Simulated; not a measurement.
**The antisite As_Ga in GaAs (F-43m) at charge +2**

One charge state (+2) of a antisite in GaAs (F-43m), run in a cell of 64 host atoms with 1 Ga taken out and 1 As put in.

Main program and level: unnamed code; plane-wave PAW DFT, PBEsol; relaxation of all atoms of a supercell at fixed charge in a uniform background; PAW set soft_1.

### 1. Set-up

The cell holds 64 atoms: 31 Ga and 33 As. Its edges and angles: a = 11.320 Å, b = 11.320 Å, c = 11.320 Å, α = 90.0°, β = 90.0°, γ = 90.0°. It derives from GaAs (space group F-43m). Nearest the centre at fractional (0.500, 0.500, 0.500): As57 at 0.00 Å, As8 at 2.45 Å, As46 at 2.45 Å, As31 at 2.45 Å, As53 at 2.45 Å, Ga27 at 4.00 Å, Ga19 at 4.00 Å, Ga12 at 4.00 Å. The cell carries charge +2.

As a file:

```xyz
64
Lattice="11.3200 0.0000 0.0000 0.0000 0.0000 -11.3200 0.0000 11.3200 0.0000" Properties=species:S:1:pos:R:3 pbc="T T T"
Ga    0.0000    0.0000    0.0000
Ga    0.0000    2.8300   -2.8300
Ga    2.8300    2.8300    0.0000
Ga    2.8300    0.0000   -2.8300
As    1.4150    4.2450   -1.4150
As    1.4150    1.4150   -4.2450
As    4.2450    1.4150   -1.4150
As    4.2450    4.2450   -4.2450
Ga    0.0000    5.6600    0.0000
Ga    0.0000    8.4900   -2.8300
Ga    2.8300    8.4900    0.0000
Ga    2.8300    5.6600   -2.8300
As    1.4150    9.9050   -1.4150
As    1.4150    7.0750   -4.2450
As    4.2450    7.0750   -1.4150
As    4.2450    9.9050   -4.2450
Ga    0.0000    0.0000   -5.6600
Ga    0.0000    2.8300   -8.4900
Ga    2.8300    2.8300   -5.6600
Ga    2.8300    0.0000   -8.4900
As    1.4150    4.2450   -7.0750
As    1.4150    1.4150   -9.9050
As    4.2450    1.4150   -7.0750
As    4.2450    4.2450   -9.9050
Ga    0.0000    5.6600   -5.6600
Ga    0.0000    8.4900   -8.4900
Ga    2.8300    8.4900   -5.6600
Ga    2.8300    5.6600   -8.4900
As    1.4150    9.9050   -7.0750
As    1.4150    7.0750   -9.9050
As    4.2450    7.0750   -7.0750
As    4.2450    9.9050   -9.9050
Ga    5.6600    0.0000    0.0000
Ga    5.6600    2.8300   -2.8300
Ga    8.4900    2.8300    0.0000
Ga    8.4900    0.0000   -2.8300
As    7.0750    4.2450   -1.4150
As    7.0750    1.4150   -4.2450
As    9.9050    1.4150   -1.4150
As    9.9050    4.2450   -4.2450
Ga    5.6600    5.6600    0.0000
Ga    5.6600    8.4900   -2.8300
Ga    8.4900    8.4900    0.0000
Ga    8.4900    5.6600   -2.8300
As    7.0750    9.9050   -1.4150
As    7.0750    7.0750   -4.2450
As    9.9050    7.0750   -1.4150
As    9.9050    9.9050   -4.2450
Ga    5.6600    0.0000   -5.6600
Ga    5.6600    2.8300   -8.4900
Ga    8.4900    2.8300   -5.6600
Ga    8.4900    0.0000   -8.4900
As    7.0750    4.2450   -7.0750
As    7.0750    1.4150   -9.9050
As    9.9050    1.4150   -7.0750
As    9.9050    4.2450   -9.9050
As    5.6600    5.6600   -5.6600
Ga    5.6600    8.4900   -8.4900
Ga    8.4900    8.4900   -5.6600
Ga    8.4900    5.6600   -8.4900
As    7.0750    9.9050   -7.0750
As    7.0750    7.0750   -9.9050
As    9.9050    7.0750   -7.0750
As    9.9050    9.9050   -9.9050
```

Screening for the image-charge correction: ε∞ = 14.26, ε0 = 16.21, computed on the host (DFPT, PBEsol).

The cell's shortest repeat is 11.3 Å.

### 2. Geometry, PBEsol

Random displacements of about 0.04 Å break the site symmetry at the start, so that the relaxation can reach a distorted minimum if there is one. Forces are taken at one point at (¼, ¼, ¼). The cell holds 2 electrons fewer than the neutral one, with a uniform background that keeps it neutral on the whole.

qp2.relax/input.yaml

```yaml
crystal:
  lattice:
    - [5.66, 0.0, 0.0]
    - [0.0, 0.0, -5.66]
    - [0.0, 5.66, 0.0]
  atoms:
    - { symbol: Ga, position: [0.0, 0.0, 0.0] }
    - { symbol: Ga, position: [0.0, 0.5, 0.5] }
    - { symbol: Ga, position: [0.5, 0.0, 0.5] }
    - { symbol: Ga, position: [0.5, 0.5, 0.0] }
    - { symbol: As, position: [0.25, 0.25, 0.75] }
    - { symbol: As, position: [0.25, 0.75, 0.25] }
    - { symbol: As, position: [0.75, 0.25, 0.25] }
    - { symbol: As, position: [0.75, 0.75, 0.75] }
  supercell: [2, 2, 2]
  defects: [{ substitution: { at: 56, symbol: As } }]
total_charge: 2
basis:
  ecutwfc: 420
  xc_grid: 2
hamiltonian:
  xc: pbesol
  pseudopotentials: { kind: paw, paw: { folder: soft_1 }, xc_functional: pbe }
kpoints:
  mp_grid: { grid: [1, 1, 1], shift: [0.25, 0.25, 0.25] }
scf:
  occupations: { method: fixed }
  max_iter: 60
output:
  forces: true
  charged_corrections:
    epsilon: 14.26
    static_epsilon: 16.21
    defect_position: [0.5, 0.5, 0.5]
relax:
  f_tol: 0.015
  max_steps: 60
  random_displacement: { amplitude: 0.04, seed: 2401 }
checkpoint:
  write: "../qp2.relax.run"
  compress: false
  write_wavefunctions: true
  write_every: 100000
```

Run with:

```
> dft run input.yaml --threads 32 --pin off --max-ram 84787MiB --backend cuda --events-out ev --progress --plain --runs-dir out --max-vram 78GiB
```

Numbers of over 12 decimals in the logs are rounded to 6 here.

The program printed:

```text
[... repeated set-up lines and file paths are left out, and long positions are rounded to six places ...]
Engine: dft, aarch64-unknown-linux-gnu
Pseudopotentials: kind: paw
Pseudopotential: Ga, paw, valence charge 13, recommended cutoff 420 eV (normal), soft_1/Ga.paw
Pseudopotential: As, paw, valence charge 15, recommended cutoff 420 eV (normal), soft_1/As.paw
Functional definition: PBEsol
  exchange = pbesol_x
  correlation = pbesol_c
[...]
Crystal: 64 atoms, lattice volume = 1450.572 Å³
Basis set: ecut = 420 eV, 28353 PW (Γ), exchange–correlation on 160×160×160 points (8 copies of the dense FFT grid, shifted against one another)
Bands: 538, of which v1, the nominal top of the filled ones, is band 448 counted from 1 (447 counted from 0)
Symmetry: 1 space group operations
k-points: 1
Non-local potential: Ga, projectors of the file, l = 0: 2, l = 1: 2, l = 2: 3, l = 3: 1
Non-local potential: As, projectors of the file, l = 0: 2, l = 1: 2, l = 2: 3, l = 3: 1
PAW form: soft (Blöchl's): semilocal exchange-correlation on the pseudo side does not see the compensation charge
PAW frozen core: Ga, regenerated for the run's functional, and the local potential with it (the file was generated under x = pbe(κ = 0.804, μ = 0.219515), c = pbe(β = 0.066725))
PAW frozen core: As, regenerated for the run's functional, and the local potential with it (the file was generated under x = pbe(κ = 0.804, μ = 0.219515), c = pbe(β = 0.066725))
PAW one-centre angular grid: Ga, 590 points (default); XC on 64 Gauss nodes
PAW one-centre angular grid: As, 590 points (default); XC on 64 Gauss nodes
Initial density: superposition of atomic densities (chi_scale 0.1, normalization cell, long waves kept (reshape's long-wave potential 0.18 eV rms))
Initial wavefunctions: pseudopotential atomic-orbital guess
[...]
Functional: x = pbesol(κ = 0.804, μ = 0.123457), c = pbesol(β = 0.046)
SCF iter   1: F=—  HF=-274911.273547 eV  |Δ(HF+E_count)|=         —  Δρ=4.80e-2  dr2=3.32e1  Hψ=1551
preconditioner: auto → Resta (q_TF=auto, 2.518 Å⁻¹)  ε∞=3.5  [insulator: Δε(μ)=1.287 eV  Ē_g=14.789 eV  n_scr=388 (ndim 8)  ℏωp=23.2 eV  f_vac=0.001  ε∞_Penn≈3.5]
SCF iter   2: F=—  HF=-274905.152524 eV  |Δ(HF+E_count)|=    6.12e0  Δρ=2.38e-2  dr2=6.16e0  Hψ=675
[...]
SCF iter   9: F=-274903.142734 eV  HF=-274903.142735 eV  |Δ(HF+E_count)|=   3.52e-5  Δρ=1.43e-5  dr2=2.58e-6  Hψ=2051
SCF 1 converged in 9 iterations: F = -274903.142734 eV  dr2 = 2.58e-6
  greatest PAW one-centre occupation: 0.999 electrons in one spin orbital (limit 2), on the As atom at site 56 (counted from 0), in its partial waves of l = 2
relax step   1: F+E_penalty+E_count = -274903.14273385 eV  Δ(F+E_penalty+E_count) = +0.000e0 eV  max|allowed force component| = 9.527e-1 eV/Å  Δτ_max = 0.0000 Å  (9 SCF iters, dr2 threshold 5.63e-6 eV, accepted)
[... the SCF cycles and remarks between the steps are left out from here to the last step ...]
relax step   2: F+E_penalty+E_count = -274903.83066571 eV  Δ(F+E_penalty+E_count) = -6.879e-1 eV  max|allowed force component| = 1.996e-1 eV/Å  Δτ_max = 0.0978 Å  (6 SCF iters, dr2 threshold 5.67e-5 eV, accepted)
relax step   3: F+E_penalty+E_count = -274903.86081101 eV  Δ(F+E_penalty+E_count) = -3.015e-2 eV  max|allowed force component| = 1.592e-1 eV/Å  Δτ_max = 0.0566 Å  (6 SCF iters, dr2 threshold 2.49e-6 eV, accepted)
relax step   4: F+E_penalty+E_count = -274903.84925756 eV  Δ(F+E_penalty+E_count) = +1.155e-2 eV  max|allowed force component| = 1.681e-1 eV/Å  Δτ_max = 0.0645 Å  (6 SCF iters, dr2 threshold 1.58e-6 eV, rejected (line search))
relax step   5: F+E_penalty+E_count = -274903.86687134 eV  Δ(F+E_penalty+E_count) = -6.060e-3 eV  max|allowed force component| = 2.470e-2 eV/Å  Δτ_max = 0.0322 Å  (7 SCF iters, accepted)
[...]
SCF iter   1: F=—  HF=-274903.864734 eV  |Δ(HF+E_count)|=         —  Δρ=2.15e-4  dr2=2.79e-4  Hψ=938
[...]
SCF iter   2: F=—  HF=-274903.864703 eV  |Δ(HF+E_count)|=   3.11e-5  Δρ=1.07e-4  dr2=6.39e-5  Hψ=599
SCF iter   3: F=—  HF=-274903.867163 eV  |Δ(HF+E_count)|=   2.46e-3  Δρ=1.32e-5  dr2=3.73e-6  Hψ=902
SCF iter   4: F=—  HF=-274903.867163 eV  |Δ(HF+E_count)|=   6.63e-8  Δρ=6.16e-6  dr2=7.16e-7  Hψ=902
SCF iter   5: F=—  HF=-274903.867163 eV  |Δ(HF+E_count)|=   9.88e-8  Δρ=2.48e-6  dr2=1.18e-7  Hψ=902
SCF iter   6: F=-274903.867163 eV  HF=-274903.867163 eV  |Δ(HF+E_count)|=   1.50e-8  Δρ=7.87e-7  dr2=1.26e-8  Hψ=1751
SCF 6 converged in 6 iterations: F = -274903.867163 eV  dr2 = 1.26e-8
relax step   6: F+E_penalty+E_count = -274903.86716293 eV  Δ(F+E_penalty+E_count) = -2.916e-4 eV  max|allowed force component| = 3.743e-3 eV/Å  Δτ_max = 0.0064 Å  (6 SCF iters, accepted)
[...]
NSCF: frozen V_eff on 1 k-points
the band table was solved once a step of the walk had ended and its energy, with any forces and stress, was formed, with the checks that follow a solve (2293 applications of the Hamiltonian). They found nothing against the state; [...]
SCF converged after 6 iterations
Free energy (F): -274903.867163 eV
Harris-Foulkes:  -274903.867163 eV  (|F-HF|=3.61e-9)
Internal energy: -274903.867163 eV  (E = F + TS)
E sigma→0 (E₀):  -274903.867163 eV
Fermi energy:    7.520233 eV
--- Per-component energies (eV) ---
  E_band       = -10603.246189
  E_kinetic    = 6674.891514
  E_local      = -117826.264358  (includes V_loc(G=0)·N_el)
  E_nonlocal   = -15791.308024
  E_hartree    = 68420.348980
  E_xc         = -4239.223172
  E_vxc        = -4147.675339  (∫ρ·V_xc dr)
  E_paw        = -125559.564625  (= ΣΔE_a)
  E_vpaw       = -16353.578518  (= ΣTr[D̂ρ^β])
  E_aug_tail   = -0.007693  (compensation charges beyond the density's cutoff)
  E_ewald      = -86641.384334
  E_core_change = 58.644549  (= ΣΔE_core)
  E_smearing   = -0.000000  (= −TS)
  E_closure    = -0.000000  (closes the sum)
  E_deformation_potential = 27.743757  (in the stress; not in F)
  Σ components = -274903.867163   (vs F -274903.867163, Δ=0.00e0)
--- Forces (eV/Å), atoms counted from 1 ---
  atom   1  Ga     0.00050758    -0.00057105    -0.00023591
  atom   2  Ga     0.00046686    -0.00135208     0.00144564
  [... 4 atoms left out ...]
  [... 58 more lines of this table ...]
  max |Σ_I F_I| component: 1.46e-5 eV/Å
--- Charged-cell corrections in eV (Makov–Payne, q = +2.000 e, ε = 16.210) ---
  F (periodic)     = -274903.867163  (uncorrected; the corrections below are reported, never added to it)
  E_corr1          = +0.445305  (monopole, q²α_M/2εL)
  F Makov-Payne    = -274903.421858  (F + E_corr1; no measured alignment; for a localised charge, not one spread in a band: unchecked)
  no potential alignment in this run, which stands beside a crystal: run the host's input off dft write-host-input, and read the two finished runs by dft place-levels (neither reads a slab, a wire or a sheet, whose cell leaves a vacuum)
--- Band table (eV) ---
  k-point 0: bands = ["-29.2208", "-29.2109", "-29.2109", "-29.1968", "-29.1968", "-28.0984", "-28.0944", "-28.0938", "-28.0925", [... rest cut ...]
--- Relaxed structure (6 steps of the walk, 5 accepted, 0 SCFs on fresh bases) ---
  F+E_penalty+E_count = -274903.86716293 eV   max|allowed force component| = 3.743e-3 eV/Å
  atoms:
    - { symbol: Ga, position: [0.000118, -0.000195, 0.000506] }
    - { symbol: Ga, position: [-0.000359, 0.248823, 0.249496] }
    [... 4 atoms left out ...]
  [... 58 more lines of this table ...]
```

It took 6.9 s on 1 × NVIDIA GB200 with 32 threads of Arm Neoverse V2, shared host; peak memory 1.8 GiB.

The steps of the relaxation:

| step | energy less that of the first step (eV) | largest force component (eV/Å) |
| --- | --- | --- |
| 1 | 0.0000 | 0.9527 |
| 2 | -0.6879 | 0.1996 |
| 3 | -0.7181 | 0.1592 |
| 4 | -0.7065 | 0.1681 |
| 5 | -0.7241 | 0.0247 |
| 6 | -0.7244 | 0.0037 |

Relaxation step 4 was tried and not accepted.

The atoms that moved most (Å, from the sites as typed, ahead of the random displacement, the mean shift of all atoms taken out):

| atom | dx | dy | dz | length |
| --- | --- | --- | --- | --- |
| Ga58 | 0.067 | 0.025 | -0.026 | 0.076 |
| Ga59 | 0.025 | 0.026 | -0.066 | 0.076 |
| Ga60 | 0.026 | 0.066 | -0.025 | 0.075 |
| Ga34 | 0.048 | -0.032 | 0.032 | 0.066 |
| Ga19 | -0.032 | -0.031 | -0.048 | 0.065 |
| Ga12 | -0.031 | 0.047 | 0.032 | 0.065 |
| As8 | -0.035 | -0.035 | 0.035 | 0.061 |
| Ga44 | 0.016 | -0.050 | 0.018 | 0.055 |

The largest force component ends at 0.0037 eV/Å, within the tolerance of 0.015 eV/Å. The energy fell by 0.72 eV, counted from the randomly displaced start.

Neighbours of As57 at the end:

| atom | distance (Å) |
| --- | --- |
| As8 | 2.486 |
| As31 | 2.488 |
| As46 | 2.489 |
| As53 | 2.489 |
| Ga51 | 4.026 |
| Ga42 | 4.026 |
| Ga28 | 4.026 |
| Ga44 | 4.026 |
| Ga50 | 4.026 |
| Ga19 | 4.026 |
| Ga12 | 4.027 |
| Ga34 | 4.027 |
| Ga27 | 4.027 |
| Ga60 | 4.060 |
| Ga58 | 4.060 |
| Ga59 | 4.060 |

### 3. A series in cutoff

qp2.e250/input.yaml

```yaml
crystal:
  checkpoint: "../qp2.relax.run"
  host: checkpoint
total_charge: 2
basis:
  ecutwfc: 250
  xc_grid: 2
hamiltonian:
  xc: pbesol
  pseudopotentials: { kind: paw, paw: { folder: soft_1 }, xc_functional: pbe }
kpoints:
  mp_grid: { grid: [1, 1, 1], shift: [0.25, 0.25, 0.25] }
scf:
  occupations: { method: fixed }
  max_iter: 60
output:
  forces: true
  charged_corrections:
    epsilon: 14.26
    static_epsilon: 16.21
    defect_position: [0.5, 0.5, 0.5]
  eigenvalues: true
checkpoint:
  write: "../qp2.e250.run"
  compress: false
  write_wavefunctions: false
  write_every: 100000
```

Single points on the same structure, on 1 × NVIDIA GB200 with 32 threads of Arm Neoverse V2, shared host:

| setting | threads | energy less the last (eV) | largest force (eV/Å) | SCF cycles | time | peak memory (GiB) |
| --- | --- | --- | --- | --- | --- | --- |
| ecutwfc 250 | 32 | 51.7786 | 0.047 | 11 | 1.9 s | 1.2 |
| ecutwfc 300 | 32 | 4.7185 | 0.007 | 11 | 2.1 s | 1.2 |
| ecutwfc 350 | 32 | 0.3222 | 0.004 | 11 | 2.2 s | 1.2 |
| ecutwfc 420 | 32 | 0.0589 | 0.004 | 11 | 2.3 s | 1.4 |
| ecutwfc 500 | 32 | 0.0120 | 0.004 | 11 | 2.4 s | 1.5 |
| ecutwfc 600 | 32 | 0.0035 | 0.004 | 11 | 2.6 s | 1.4 |
| ecutwfc 750 | 32 | 0.0000 | 0.004 | 11 | 3.7 s | 1.6 |

### 4. Results

```json
{"charge": "+2", "total moment": "none, the run has no spin polarisation", "energy gained in the first finished relaxation of this state as set up": "0.72 eV, from the randomly displaced start", "largest displacement from the ideal sites": "0.08 Å", "neighbours of As57": "As 2.49, As 2.49, As 2.49, As 2.49, Ga 4.03, Ga 4.03, Ga 4.03, Ga 4.03, Ga 4.03, Ga 4.03, Ga 4.03, Ga 4.03, Ga 4.03, Ga 4.06 Å", "move of As57 off its site": "0.03 Å"}
```

At charge +2 the cell relaxes by 0.72 eV from its start (a figure that depends in part on that start) in its first finished relaxation; after the last one (PBEsol) atoms stand up to 0.08 Å from the ideal sites. The energy fell by 0.724 eV from the randomly displaced start; against the sites as typed, Ga58 ends farthest off, by 0.08 Å, once the mean shift is taken out. The character of the states at the filling edge was not obtained, because no run with that analysis finished for this charge. What this leaves open: one k-point off the zone centre stands for the whole zone; PBEsol makes the gap too small and tends to spread out bound carriers.

[Logs are printed without paths, hosts, clocks, repeated set-up lines and the standing remarks that a program may print on its own settings, such as how far it seeks lower states.]

[Hosts, paths, dates, database ids (printed as entryN), source tags and the programs' standing remarks are cut or masked in the printed files.]

[A defect's name tells the site on which it was built; relaxed atoms can leave that site.]

[For some hosts the program warned that the k-mesh of the response run may be too coarse for force constants and the static dielectric constant; such warnings are not shown here.]
